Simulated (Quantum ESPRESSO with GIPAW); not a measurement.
# KOH: reducing one 1H shielding tensor by hand

A GIPAW calculation (PBEsol, plane-wave PAW, Quantum ESPRESSO with GIPAW in a patched development version; no macroscopic shape term) gives this shielding tensor, in ppm and Cartesian axes, for one H site of KOH (atom 9; bound to O, H bond to O at 2.02 Å; site symmetry 1):

```
     23.922      -10.075        2.073
     -9.204       22.458       -1.187
      1.871       -1.171       13.789
```

The cell is the P2_1/c form of a database entry, atoms relaxed, static and at 0 K.

Reference lines, from the same functional and files: 1H: δ = (29.71 − σ) / 1.204, zero at TMS, fitted to 11 measured values, from Ca(BH4)2, Ca(OH)2, CsH2PO4, LiBH4, LiH, MgH2, NaH, NaOH and NH4H2PO4, with a scatter of 0.61 ppm r.m.s., with σ taken with the shape term of a sphere (8.5 ppm here). Kinds of site that fitted badly were split off after the misses were seen, so the scatter is that of the points kept.

**Task.** Find the isotropic shielding, the principal values, span and skew, and the reduced anisotropy and asymmetry, and turn them into shifts.

1. The isotropic value is a third of the trace: (23.922 + 22.458 + 13.789) / 3 = 20.06 ppm.

2. Line positions depend to first order on the symmetric part alone, (σ + σᵀ)/2. The antisymmetric part, at most 0.44 ppm here, drops out. Less the isotropic value, the symmetric part is

```
      3.866       -9.640        1.972
     -9.640        2.402       -1.179
      1.972       -1.179       -6.267
```

3. For this traceless matrix D, let p = tr(D²)/6 = 42.73 and q = det(D)/2 = 277.1. With φ = arccos(q / p^(3/2)) / 3 = 2.39°, the eigenvalues are 2√p cos(φ + 120°·m): 13.06, -6.06 and -7.00. So σ11 = 13.05, σ22 = 14.00 and σ33 = 33.12 ppm.

4. Span Ω = σ33 − σ11 = 20.07 ppm. Skew κ = 3(σ_iso − σ22)/Ω = 0.91.

5. In the Haeberlen order, zz is the value farthest from σ_iso (33.12), yy the nearest (14.00). The reduced anisotropy is σ_zz − σ_iso = 13.06 ppm and η = (σ_yy − σ_xx)/(σ_zz − σ_iso) = 0.07.

6. On the shift scale δ = (29.71 − σ − 8.47) / 1.204: δ_iso = 0.98 ppm, δ11 = 6.80, δ22 = 6.02, δ33 = -9.87 ppm. From the shielding alone, a static powder pattern of a rigid site has its edges at δ11 and δ33 and its peak at δ22; dipolar couplings among these abundant spins would blur it. The line's scatter, 0.61 ppm, is the least error to expect on δ_iso. The slope was fitted to isotropic values, so its use on principal values is an assumption. The sphere's term is a rough estimate taken as isotropic; its anisotropy can move the principal values by a few ppm, most in hexagonal and trigonal cells, where this build's susceptibility is unreliable.

Wall times in the study that this comes from, which may hold more runs than are used here (PBEsol, KHO, 12 atoms, k-mesh 4×5×3, cutoff 55 Ry), all on 4 MPI ranks of Arm Neoverse V1, shared host:

| program | run | wall time |
| --- | --- | --- |
| Quantum ESPRESSO | SCF | 2.4 min |
| Quantum ESPRESSO's gipaw.x | NMR shieldings | 13 min |

Each time is that of one step. Some steps read the files of earlier runs, which need not all be listed here.

[Banner, clock, file and message-heading lines were taken out of the pw.x and gipaw.x logs.]

[Logs are printed without paths, hosts, clocks, repeated set-up lines and the standing remarks that a program may print on its own settings, such as how far it seeks lower states.]

[Hosts, paths, dates, database ids (printed as entryN), source tags and the programs' standing remarks are cut or masked in the printed files.]

[This study's Quantum ESPRESSO runs used a patched development version (8.0dev).]
